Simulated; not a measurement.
# TlNiF3: parallel and opposed starts, part 2 of 2

A self-consistent run ends on one state, which hangs on the start. Several orders of TlNiF3 are therefore started and their energies compared.

Plane-wave spin-polarised DFT; first run at LDA with U = 6 eV on Ni d; each input names its own settings.

So far, largest site moment (μB): step 2 (run 1 (ferro +)) 1.76; step 3 (start 2: antiferro q=(1/2,1/2,1/2) +−) 1.72; step 4 (order 3, typed as antiferro q=(0,0,1/2) +−) 1.75.

**5. Order 4, typed as antiferro q=(0,1/2,1/2) +−**

Level of this step: LDA with U = 6 eV on Ni d; plane-wave spin-polarised DFT, collinear, default PAW files, self-consistent single point.

To compare like with like, the orbital state of the lowest run so far is carried over.

This order needs a doubled cell of 10 atoms.

This run holds the same structure in another cell (b 4.087 → 8.175 Å, c 8.175 → 5.780 Å, α 90.0 → 45.0°).

File input.yaml:

```yaml
crystal:
  lattice:
    - [4.0873575233, 0.0, 0.0]
    - [0.0, 8.1747150466, 0.0]
    - [0.0, 4.0873575233, 4.0873575233]
  atoms:
    - { symbol: Tl, position: [0.5, 0.0, 0.5] }
    - { symbol: Tl, position: [0.5, 0.5, 0.5] }
    - { symbol: Ni, position: [0.0, 0.0, 0.0], spin: 2.0 }
    - { symbol: Ni, position: [0.0, 0.5, 0.0], spin: -2.0 }
    - { symbol: F, position: [0.5, 0.0, 0.0] }
    - { symbol: F, position: [0.5, 0.5, 0.0] }
    - { symbol: F, position: [0.0, 0.25, 0.0] }
    - { symbol: F, position: [0.0, 0.75, 0.0] }
    - { symbol: F, position: [0.0, 0.75, 0.5] }
    - { symbol: F, position: [0.0, 0.25, 0.5] }
magnetization:
  spin_polarized: true
kpoints:
  mp_grid: { grid: [8, 4, 8] }
hamiltonian:
  xc: lda
  hubbard:
    occupation_matrices:
      a1_more:
        matrix:
          - [0.9957, 0.0, 0.0, 0.0, 0.0]
          - [0.0, 0.998, 0.0, 0.0, 0.0]
          - [0.0, 0.0, 0.998, 0.0, 0.0]
          - [0.0, 0.0, 0.0, 0.9957, 0.0]
          - [0.0, 0.0, 0.0, 0.0, 0.998]
      a1_less:
        matrix:
          - [0.1216, 0.0, 0.0, 0.0, 0.0]
          - [0.0, 0.998, 0.0, 0.0, 0.0]
          - [0.0, 0.0, 0.998, 0.0, 0.0]
          - [0.0, 0.0, 0.0, 0.1216, 0.0]
          - [0.0, 0.0, 0.0, 0.0, 0.998]
    sites:
      - { site: 2, l: d, u_eff: 6.0, starting_ns: [{ spin: up, occupation_matrix: a1_more }, { spin: down, occupation_matrix: a1_less }] }
      - { site: 3, l: d, u_eff: 6.0, starting_ns: [{ spin: up, occupation_matrix: a1_less }, { spin: down, occupation_matrix: a1_more }] }
    projectors: ortho-atomic
scf:
  occupations: { method: fermi_dirac, width: 0.05 }
  lower_state_search: "off"
checkpoint:
  write: ground.run
  compress: false
  write_wavefunctions: false
  write_every: 100000
```

Command:

```
> dft run input.yaml --threads 4 --pin off --max-ram 8192MiB --backend cpu --events-out ev --progress --plain --runs-dir out
```

Numbers of over 12 decimals in the logs are rounded to 6 here.

Log:

```text
[...]
Crystal: 10 atoms, lattice volume = 136.571 Å³
Basis set: ecut = 420 eV, 2713 PW (Γ)
Bands: 65, of which v1, the nominal top of the filled ones, is band 52 counted from 1 (51 counted from 0)
Symmetry: 16 space group operations
[...]
k-points: 45 of 256
[...]
Starting moments: Σ|m| = 4 μB on 2 of 10 sites
[...]
Free energy (F): -38600.008122 eV
[...]
Internal energy: -38600.008122 eV  (E = F + TS)
E sigma→0 (E₀):  -38600.008122 eV
Fermi energy:    7.814275 eV
[...]
--- Specified on-site occupations, and those of the state reported ---
  electrons in the specified blocks: 16.4452 specified, 16.4379 found
[...]
Occupation matrices written to <dir>
[key lines of the parts left out:]
SCF converged after 14 iterations
Magnetization: 0.0000 μB (52.0000 up, 52.0000 down)
```

Wall time 12 s (4 threads of Arm Neoverse V1, shared host); peak memory 0.88 GiB.

The run ends antiferromagnetic, with moments up to 1.73 μB, 9.52 meV an atom below the first run in free energy.

**6. Run 5 (ferro +)**

The same order again, its shells started from the orbital state of the lowest run.

File input.yaml:

```yaml
crystal:
  lattice:
    - [4.0873575233, 0.0, 0.0]
    - [0.0, 4.0873575233, 0.0]
    - [0.0, 0.0, 4.0873575233]
  atoms:
    - { symbol: Tl, position: [0.5, 0.5, 0.5] }
    - { symbol: Ni, position: [0.0, 0.0, 0.0], spin: 2.0 }
    - { symbol: F, position: [0.5, 0.0, 0.0] }
    - { symbol: F, position: [0.0, 0.5, 0.0] }
    - { symbol: F, position: [0.0, 0.0, 0.5] }
magnetization:
  spin_polarized: true
kpoints:
  mp_grid: { grid: [8, 8, 8] }
hamiltonian:
  xc: lda
  hubbard:
    occupation_matrices:
      a1_more:
        matrix:
          - [0.9957, 0.0, 0.0, 0.0, 0.0]
          - [0.0, 0.998, 0.0, 0.0, 0.0]
          - [0.0, 0.0, 0.998, 0.0, 0.0]
          - [0.0, 0.0, 0.0, 0.9957, 0.0]
          - [0.0, 0.0, 0.0, 0.0, 0.998]
      a1_less:
        matrix:
          - [0.1216, 0.0, 0.0, 0.0, 0.0]
          - [0.0, 0.998, 0.0, 0.0, 0.0]
          - [0.0, 0.0, 0.998, 0.0, 0.0]
          - [0.0, 0.0, 0.0, 0.1216, 0.0]
          - [0.0, 0.0, 0.0, 0.0, 0.998]
    sites:
      - { site: 1, l: d, u_eff: 6.0, starting_ns: [{ spin: up, occupation_matrix: a1_more }, { spin: down, occupation_matrix: a1_less }] }
    projectors: ortho-atomic
scf:
  occupations: { method: fermi_dirac, width: 0.05 }
  lower_state_search: "off"
checkpoint:
  write: ground.run
  compress: false
  write_wavefunctions: false
  write_every: 100000
```

Log:

```text
[...]
Crystal: 5 atoms, lattice volume = 68.285 Å³
Basis set: ecut = 420 eV, 1357 PW (Γ)
Bands: 33, of which v1, the nominal top of the filled ones, is band 26 counted from 1 (25 counted from 0)
Symmetry: 48 space group operations
[...]
k-points: 35 of 512
[...]
Starting moments: Σ|m| = 2 μB on 1 of 5 sites
[...]
Free energy (F): -19299.956478 eV
[...]
Internal energy: -19299.956478 eV  (E = F + TS)
E sigma→0 (E₀):  -19299.956478 eV
Fermi energy:    7.763771 eV
[...]
--- Specified on-site occupations, and those of the state reported ---
  electrons in the specified blocks: 8.2226 specified, 8.2023 found
[...]
Occupation matrices written to <dir>
[key lines of the parts left out:]
SCF converged after 13 iterations
Magnetization: 2.0000 μB (27.0000 up, 25.0000 down)
```

It took 3.9 s on 4 threads; peak memory 0.45 GiB.

The run ends ferromagnetic, with moments up to 1.76 μB.

It ends on the same state as the earlier run of this order.

**7. Ranking**

Lowest of the starts tried; no proof of the ground state. Ranking, by row:

```
                 typed order        final state  order kept  energy over the lowest (meV an atom)  energy (meV a magnetic atom)  largest moment (μB)  net moment (μB a cell)  atoms
antiferro q=(1/2,1/2,1/2) +-  antiferromagnetic         yes                                     0                             0                1.723                       0     10
  antiferro q=(0,1/2,1/2) +-  antiferromagnetic         yes                                 4.204                         21.02                1.735                       0     10
    antiferro q=(0,0,1/2) +-  antiferromagnetic         yes                                 8.781                         43.91                1.747                       0     10
                     ferro +      ferromagnetic         yes                                 13.72                          68.6                1.761                       2      5
```

**8. Do the couplings give these energies?**

Couplings from a run on the lowest state (constrained moments), the nearest shells, then any above a tenth of the largest J:

```
 pair  distance (Å)  mean J (meV)  range within the shell (meV)
Ni–Ni          4.09         -5.41                             0
Ni–Ni          5.78        -0.100                             0
Ni–Ni          7.08       -0.0036                             0
Ni–Ni          8.17        0.0610                             0
Ni–Ni          9.14         0.001                             0
```

With E = −Σ J e·e over ordered pairs, summed pair by pair out to 10.01 Å, the orders cost (meV a magnetic atom):

```
                 typed order  self-consistent  from the couplings
antiferro q=(1/2,1/2,1/2) +-              0.0                 0.0
  antiferro q=(0,1/2,1/2) +-             21.0                20.1
    antiferro q=(0,0,1/2) +-             43.9                41.6
                     ferro +             68.6                64.9
```

**9. What came out**

| Property | Result |
| --- | --- |
| lowest state found | antiferromagnetic (typed antiferro q=(1/2,1/2,1/2) +−) |
| largest site moment in that state | 1.72 μB |
| net moment a cell in that state | 0 μB |
| next state | antiferromagnetic, 21.0 meV a magnetic atom higher |

In words: Of the runs that finished, the antiferromagnetic state from the start «antiferro q=(1/2,1/2,1/2) +−» lies lowest, with moments up to 1.72 μB, 21 meV a magnetic atom below the next, another antiferromagnetic state. The moments on Ni change by no more than 3 % between the orders, so they keep their size. The couplings rank the orders as the self-consistent runs do; the largest miss is 3.69 meV, on an order at 68.6 meV.

What this leaves open: Only 4 distinct collinear end states were compared; further patterns, canted and longer-period orders are not in the ranking. The cell is a computed entry of a database, at its computed volume; whether it is the phase that this substance takes at low temperature was not checked, so the results belong to this structure alone. The program's own search for lower states was off in the run that this rests on.

[Logs and program files are shortened in this print: banners, set-up blocks, solver, clock and traceback lines can be left out without a mark of their own.]

[Logs are printed without paths, hosts, clocks, repeated set-up lines and the standing remarks that a program may print on its own settings, such as how far it seeks lower states.]

[Hosts, paths, dates, database ids (printed as entryN), source tags and the programs' standing remarks are cut or masked in the printed files.]

[Where a cell is said to come from a database of computed structures, the database is the Materials Project.]
